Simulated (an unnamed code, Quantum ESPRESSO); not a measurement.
# BaF2 (Frankdicksonite): Raman and infrared activity, part 3 of 3

Aim: Raman and infrared lines of BaF2 (Frankdicksonite).

Quantum ESPRESSO 8.0 development, patched; DFT LDA, scalar-relativistic, plane waves, PseudoDojo norm-conserving pseudopotentials.

So far, mean static dielectric tensor (ions relaxed, fixed cell): step 6 (zone-centre analysis) 7.43.

### Step 10. Cross-check with the unnamed code

The same cell goes through another code at the same cutoff. The files are of one family, but the unnamed code's library holds files of its own making for some heavy elements, so those for Ba may differ. Its k mesh is centred on Γ.

This step: DFT LDA, scalar-relativistic, plane waves, norm-conserving pseudopotentials of its library (PseudoDojo's, some remade) (unnamed code).

Input file input.yaml:

```yaml
crystal:
  lattice:
    - [-3.029967807, 0.0, 3.029967807]
    - [0.0, 3.029967807, 3.029967807]
    - [-3.029967807, 3.029967807, 0.0]
  atoms:
    - { symbol: Ba, position: [0.0, 0.0, 0.0] }
    - { symbol: F, position: [0.75, 0.75, 0.75] }
    - { symbol: F, position: [0.25, 0.25, 0.25] }
kpoints:
  mp_grid: { grid: [8, 8, 8] }
hamiltonian:
  xc: lda
  pseudopotentials: { kind: nc, accuracy: standard }
scf:
  occupations: { method: fixed }
output:
  eigenvalues: true
basis:
  ecutwfc: 1142.878
phonons:
  method: dfpt
  dielectric: true
  rigid_motions: translations
  raman: true
```

On the command line:

```console
$ dft run input.yaml --threads 4 --pin off --max-ram 8192MiB --backend cpu --events-out ev --progress --plain --runs-dir out
```

Output:

```text
Warning: basis.ecutwfc = 1142.878 eV is below the records' recommended 1142.878222 eV, and the density's cutoff is lower with it unless basis.ecutrho_ratio is high enough to keep the records' density cutoff: compare with a run at a higher cutoff
Engine: dft, aarch64-unknown-linux-gnu
Pseudopotentials: kind: nc
Pseudopotential: Ba, nc, valence charge 10, recommended cutoff 770 eV (normal), Ba.nc.paw (PseudoDojo's, or run here from an input of PseudoDojo's; its table is named by hamiltonian.pseudopotentials.accuracy)
Pseudopotential: F, nc, valence charge 7, recommended cutoff 1142.878222 eV (normal), F.nc.paw (PseudoDojo's, or run here from an input of PseudoDojo's; its table is named by hamiltonian.pseudopotentials.accuracy)
Functional definition: SPW92
  exchange = slater_x
  correlation = pw_c
Crystal: 3 atoms, lattice volume = 55.634 Å³
Basis set: ecut = 1142.878 eV, 4909 PW (Γ), exchange–correlation on 96×96×96 points (8 copies of the dense FFT grid, shifted against one another)
Bands: 16, of which v1, the nominal top of the filled ones, is band 12 counted from 1 (11 counted from 0)
Symmetry: 48 space group operations
k-points: 95 of 512 (irreducible under 4 space group operations, time reversal used)
Non-local potential: Ba, projectors of the file, l = 0: 2, l = 1: 2, l = 2: 2, l = 3: 2
Non-local potential: F, projectors of the file, l = 0: 2, l = 1: 2, l = 2: 1
Initial density: superposition of atomic densities (chi_scale 0.1, normalization cell, long waves kept (reshape's long-wave potential 0.00 eV rms))
Initial wavefunctions: pseudopotential atomic-orbital guess
Functional: x = slater, c = lda
SCF iter   1: F=—  HF=-2111.866194 eV  |F-HF|=—  |Δ(HF+E_count)|=         —  Δρ=1.44e-1  dr2=1.03e1  ethr=3.10e-3  ⟨swp⟩=8.5  Hψ=11678  notcnv=0  defer=158
preconditioner: auto → none  [insulator: Δε(μ)=4.800 eV  Ē_g=13.947 eV  n_scr=14 (ndim 8)  ℏωp=23.4 eV  f_vac=0.000  ε∞_Penn≈3.8]
SCF iter   2: F=—  HF=-2109.831553 eV  |F-HF|=—  |Δ(HF+E_count)|=    2.03e0  Δρ=9.77e-2  dr2=3.52e0  ethr=3.10e-3  ⟨swp⟩=6.0  Hψ=5947  notcnv=0  defer=138
SCF iter   3: F=—  HF=-2108.803372 eV  |F-HF|=—  |Δ(HF+E_count)|=    1.03e0  Δρ=1.14e-2  dr2=1.08e-1  ethr=3.10e-3  ⟨swp⟩=2.8  Hψ=3432  notcnv=0  defer=142
SCF iter   4: F=—  HF=-2108.780304 eV  |F-HF|=—  |Δ(HF+E_count)|=   2.31e-2  Δρ=5.72e-3  dr2=1.29e-2  ethr=4.49e-4  ⟨swp⟩=3.7  Hψ=3534  notcnv=0  defer=179
SCF iter   5: F=—  HF=-2108.777855 eV  |F-HF|=—  |Δ(HF+E_count)|=   2.45e-3  Δρ=1.08e-3  dr2=4.13e-4  ethr=5.37e-5  ⟨swp⟩=3.1  Hψ=2673  notcnv=0  defer=183
SCF iter   6: F=—  HF=-2108.777765 eV  |F-HF|=—  |Δ(HF+E_count)|=   8.91e-5  Δρ=7.84e-5  dr2=1.40e-6  ethr=1.72e-6  ⟨swp⟩=2.1  Hψ=2671  notcnv=0  defer=183
SCF iter   7: F=—  HF=-2108.777706 eV  |F-HF|=—  |Δ(HF+E_count)|=   5.96e-5  Δρ=5.60e-5  dr2=1.31e-6  ethr=5.85e-9  ⟨swp⟩=3.2  Hψ=3369  notcnv=0  defer=179
SCF iter   8: F=—  HF=-2108.777705 eV  |F-HF|=—  |Δ(HF+E_count)|=   3.23e-7  Δρ=1.69e-5  dr2=1.24e-7  ethr=5.47e-9  ⟨swp⟩=2.0  Hψ=2094  notcnv=0  defer=179
SCF iter   9: F=—  HF=-2108.777705 eV  |F-HF|=—  |Δ(HF+E_count)|=   3.54e-8  Δρ=3.13e-6  dr2=3.86e-9  ethr=5.19e-10  ⟨swp⟩=2.0  Hψ=2082  notcnv=0  defer=179
SCF iter  10: F=-2108.777705 eV  HF=-2108.777705 eV  |F-HF|=2.50e-11  |Δ(HF+E_count)|=  7.85e-10  Δρ=3.45e-7  dr2=3.09e-11  ethr=1.00e-12  ⟨swp⟩=20.1  Hψ=21916  notcnv=0
SCF 1 converged in 10 iterations: F = -2108.777705 eV  dr2 = 3.09e-11
DFPT response loops at Γ: preconditioner auto → none (the input reference at scf.mixing.eps_inf says where Resta's filter doesn't serve); β = 0.50; Broyden in place of MSR1
── the response to a field inside a basis, on 8×8×8 k-points: an SCF that follows is theirs, and a resumed run solves both again ──
Bands: 13, of which v1, the nominal top of the filled ones, is band 12 counted from 1 (11 counted from 0)
k-points: 60 of 512 (irreducible under 12 space group operations)
Initial density: handed on by an earlier stage of this run
Initial wavefunctions: pseudopotential atomic-orbital guess (no wavefunctions were taken with the density)
Eigensolver: Dense (60 Hₖ)
SCF iter   1: F=—  HF=-2108.773213 eV  |F-HF|=—  |Δ(HF+E_count)|=         —  Δρ=1.15e-4  dr2=6.42e-7  ethr=1.00e-1
preconditioner: auto → none  [insulator: Δε(μ)=6.862 eV  Ē_g=15.100 eV  n_scr=14 (ndim 8)  ℏωp=24.4 eV  f_vac=0.119  ε∞_Penn≈3.6]
SCF iter   2: F=—  HF=-2108.773214 eV  |F-HF|=—  |Δ(HF+E_count)|=   1.31e-6  Δρ=5.76e-5  dr2=1.61e-7  ethr=2.68e-9
SCF iter   3: F=—  HF=-2108.773215 eV  |F-HF|=—  |Δ(HF+E_count)|=   4.48e-7  Δρ=5.48e-6  dr2=1.05e-8  ethr=6.69e-10
SCF iter   4: F=-2108.773215 eV  HF=-2108.773215 eV  |F-HF|=2.09e-11  |Δ(HF+E_count)|=   2.91e-9  Δρ=4.99e-7  dr2=5.47e-11  ethr=4.40e-11
SCF 1 converged in 4 iterations: F = -2108.773215 eV  dr2 = 5.47e-11
DFPT response loops at Γ: mixed as the last ones told, above
DFPT response loops at Γ: mixed as the last ones told, above
DFPT response loops at Γ: mixed as the last ones told, above
SCF converged after 10 iterations
Free energy (F): -2108.777705 eV
Harris-Foulkes:  -2108.777705 eV  (|F-HF|=2.50e-11)
Internal energy: -2108.777705 eV  (E = F + TS)
E sigma→0 (E₀):  -2108.777705 eV
Fermi energy:    3.430003 eV
--- Per-component energies (eV) ---
  E_band       = -91.858405
  E_kinetic    = 1059.667851
  E_local      = -1730.523471  (includes V_loc(G=0)·N_el)
  E_nonlocal   = -39.130696
  E_hartree    = 548.792069
  E_xc         = -475.360199
  E_vxc        = -479.456024  (∫ρ·V_xc dr)
  E_ewald      = -1472.223259
  E_smearing   = -0.000000  (= −TS)
  E_closure    = 0.000000  (closes the sum)
  Σ components = -2108.777705   (vs F -2108.777705, Δ=0.00e0)
--- Band table (eV; the first three rows and the last of 95) ---
  k-point 0: bands = [... 8 lower, 1.6715, 3.2722, 3.2722, 3.2722, 10.1817, 12.8718, 12.8718, 15.3931]
  k-point 1: bands = [... 8 lower, 1.8712, 3.1525, 3.2552, 3.2552, 10.5574, 12.8499, 12.8499, 15.1675]
  k-point 2: bands = [... 8 lower, 2.3470, 2.9155, 3.2288, 3.2288, 11.3975, 12.8287, 12.8287, 14.6045]
  k-point 94: bands = [... 8 lower, 2.9557, 3.1486, 3.1486, 3.1667, 10.6185, 12.7752, 14.6292, 15.8318]
--- Phonons (Γ-DFPT): 2 representative perturbations + reference, on 95 of 512 k-points (Σ response iterations 6) ---
  k mesh reduced under 4 symmetry operations, with k and −k counted as one. Each operation leaves every solved perturbation unchanged. A smaller set is not considered because the run solves the response to a homogeneous field
  ASR residual: 9.448e-4 → 0.000e0 eV/Å²; symmetrization residual: 2.876e-6 eV/Å²
  ASR residual per site (eV/Å²): 1.02e-5 9.45e-4 9.45e-4
  Γ frequencies (cm⁻¹): 0.00 0.00 0.00 194.80 194.80 194.80 251.26 251.26 251.26
  ε∞ (high-frequency dielectric tensor):
        2.455943    -0.000000     0.000000
        0.000000     2.455943     0.000000
        0.000000     0.000000     2.455943
  ε⁰ (static dielectric tensor: ions relaxed, cell fixed):
        7.887174     0.000000    -0.000000
        0.000000     7.887174     0.000000
       -0.000000     0.000000     7.887174
  ε⁰ − ε∞ (ionic part):
        5.431230     0.000000    -0.000000
        0.000000     5.431230     0.000000
       -0.000000     0.000000     5.431230
  softest optical mode at Γ: 194.80 cm⁻¹; the repairs (sum rule, projections) moved no ω² at Γ by more than (3.73 cm⁻¹)²
  Born effective charges Z* (e; rows j = field, columns β = displacement):
    site 0:
         2.63349    0.00000    0.00000
         0.00000    2.63349    0.00000
        -0.00000    0.00000    2.63349
    site 1:
        -1.31675   -0.00000   -0.00000
        -0.00000   -1.31675   -0.00000
         0.00000   -0.00000   -1.31675
    site 2:
        -1.31675   -0.00000   -0.00000
        -0.00000   -1.31675   -0.00000
         0.00000   -0.00000   -1.31675
  Z* charge neutrality: 2.970e-5 e pre-enforcement
  k-mesh period / interband length: 34.3 Å / 0.95 Å = 36.07 at k = (0.0000, 0.0000, 0.0000), direct gap 6.910 eV — 14 or more, which is no proof of convergence
  Raman tensors (in the event stream and the table raman_tensors.tsv): an entry may err by 5.7e-4 Å², one of the second-order susceptibility by 2.7e-20 pm/V (basis, points and sum rule); their sum over the sites missed zero by 5.551e-17 Å² ahead of its enforcement
  optical modes at Γ without the LO–TO term, one row a degenerate level:
      ω (cm⁻¹)  modes    IR ((D/Å)²/amu)  static Raman (Å⁴/amu)  depolarisation
        194.80      3            16.1282                 0.0000               —
        251.26      3             0.0000                 7.1710           0.750
  optical modes at Γ + LO–TO along q̂ = [1.0000, 0.0000, 0.0000]:
      ω (cm⁻¹)  modes    IR ((D/Å)²/amu)  static Raman (Å⁴/amu)  depolarisation
        194.80      2            10.7521                 0.0000               —
        251.26      3             0.0000                 7.1710           0.750
        349.09      1             5.3761                 0.0000               —
  optical modes at Γ + LO–TO along q̂ = [0.0000, 1.0000, 0.0000]:
      ω (cm⁻¹)  modes    IR ((D/Å)²/amu)  static Raman (Å⁴/amu)  depolarisation
        194.80      2            10.7521                 0.0000               —
        251.26      3             0.0000                 7.1710           0.750
        349.09      1             5.3761                 0.0000               —
  optical modes at Γ + LO–TO along q̂ = [0.0000, 0.0000, 1.0000]:
      ω (cm⁻¹)  modes    IR ((D/Å)²/amu)  static Raman (Å⁴/amu)  depolarisation
        194.80      2            10.7521                 0.0000               —
        251.26      3             0.0000                 7.1710           0.750
        349.09      1             5.3761                 0.0000               —
```

Wall time 4 min (4 threads of Arm Neoverse V1, shared host); peak memory 1.8 GiB.

Numbers from this step:

- gap on the k-mesh: 6.752 eV
- sum-rule residual before enforcement: 9.45e-4 eV/Å²
- miss of the charge sum rule: 2.97e-5 e
- highest optical zone-centre mode (no LO-TO term): 251.3 cm⁻¹
- lowest optical zone-centre mode: 194.8 cm⁻¹
- mean high-frequency dielectric constant: 2.456
- largest Born charge in size (third of the trace): 2.634 e
- mean static dielectric constant: 7.887
- highest mode moved by the LO-TO term: 349.1 cm⁻¹

Transverse modes. Infrared lines, with heights relative to the strongest:

```
position (cm⁻¹)  label  IR intensity ((D/Å)²/amu), degenerate modes summed, relative
            195    T1u                                                           100
            251    T2g                                                           0.0
```

Activity x (w_L - w)^4 (n + 1)/w, 532 nm, 300 K. Lines of the Raman spectrum (strongest = 100):

```
position (cm⁻¹)  label  Stokes intensity, strongest 100
            195    T1u                              0.0
            251    T2g                              100
```

### Step 11. Side by side: QE PseudoDojo and the unnamed code, library NC

Worked out from the results:

```
root-mean-square difference : 7.45 cm⁻¹
largest difference          : 7.5 cm⁻¹
```

Optical modes, paired by symmetry label. Frequencies side by side, by row:

```
q (reciprocal lattice)  mode  QE PseudoDojo (cm⁻¹)  unnamed, library NC (cm⁻¹)
                 0 0 0     4                 202.2                      194.8
                 0 0 0     5                 202.2                      194.8
                 0 0 0     6                 202.2                      194.8
                 0 0 0     7                 258.8                      251.3
                 0 0 0     8                 258.8                      251.3
                 0 0 0     9                 258.8                      251.3
```

The two runs side by side. Further quantities:

```
                                                                               quantity  QE PseudoDojo  unnamed, library NC
                                                                                mean ε∞          2.449               2.456
largest Born charge in size (e; the first before, the second after the charge sum rule)          2.618               2.634
                                                       summed IR intensity ((D/Å)²/amu)          15.93               16.13
                                                         summed Raman activity (Å⁴/amu)           6.64                7.17
```

At the zone centre the largest difference (acoustic modes at Γ apart) is 3 % of the highest mode; the summed Raman activity differs by 7.4 %.

### Step 12. Summary of results

| Item | Value |
| --- | --- |
| space group after relaxation | Fm-3m |
| volume per atom | 18.5 Å³ |
| gap on the k-mesh | 6.71 eV |
| highest optical zone-centre mode (no LO-TO term) | 258.8 cm⁻¹ |
| lowest optical zone-centre mode | 202.2 cm⁻¹ |
| highest mode moved by the LO-TO term | 352.2 cm⁻¹ |
| mean high-frequency dielectric constant | 2.45 |
| largest Born charge in size (third of the trace) | 2.62 e |
| mean static dielectric constant | 7.43 |
| imaginary optical modes at the zone centre (no q mesh in this session) | none |
| largest difference from the unnamed code, library NC | 7.5 cm⁻¹ |

In words: The largest Raman activity of BaF2 (Frankdicksonite) lies at 259 cm⁻¹ and the strongest infrared line at 202 cm⁻¹ (transverse modes). At the LDA level the optical modes of BaF2 (Frankdicksonite) at the zone centre (no LO-TO term) run from 202 to 259 cm⁻¹. Along the directions run, the highest mode that the macroscopic field moves lies at 352 cm⁻¹. Lattice motion raises the mean dielectric constant from 2.449 to 7.430. The Born charge of Ba is 2.618 e against a formal charge of +2, somewhat above it. Of the 6 optical modes, 3 are infrared active alone and 3 are Raman active alone; inversion symmetry keeps the two sets apart. QE PseudoDojo and the unnamed code, library NC differ by 7.5 cm⁻¹ in the root mean square and by 7.5 cm⁻¹ at most, 2.9 % of the highest mode compared (acoustic modes at Γ left out); the two use different potentials, and the cell was not relaxed for the second set. These are harmonic frequencies at zero temperature: anharmonic shifts and linewidths and thermal expansion are left out. Spin-orbit coupling is left out, which can matter for the heavy elements here. The total energies of the two programs lie far apart, so at least one potential file in the unnamed code's library differs from the published one read by the first program. The build is a development version in which the Raman tensors of release 7.5 are mended; dynmat.x leaves out the electro-optic term of LO lines.

[Host names and launcher messages were left out of these logs when they were recorded.]

[Logs are printed without paths, hosts, clocks, repeated set-up lines and the standing remarks that a program may print on its own settings, such as how far it seeks lower states.]

[Hosts, paths, dates, database ids (printed as entryN), source tags and the programs' standing remarks are cut or masked in the printed files.]
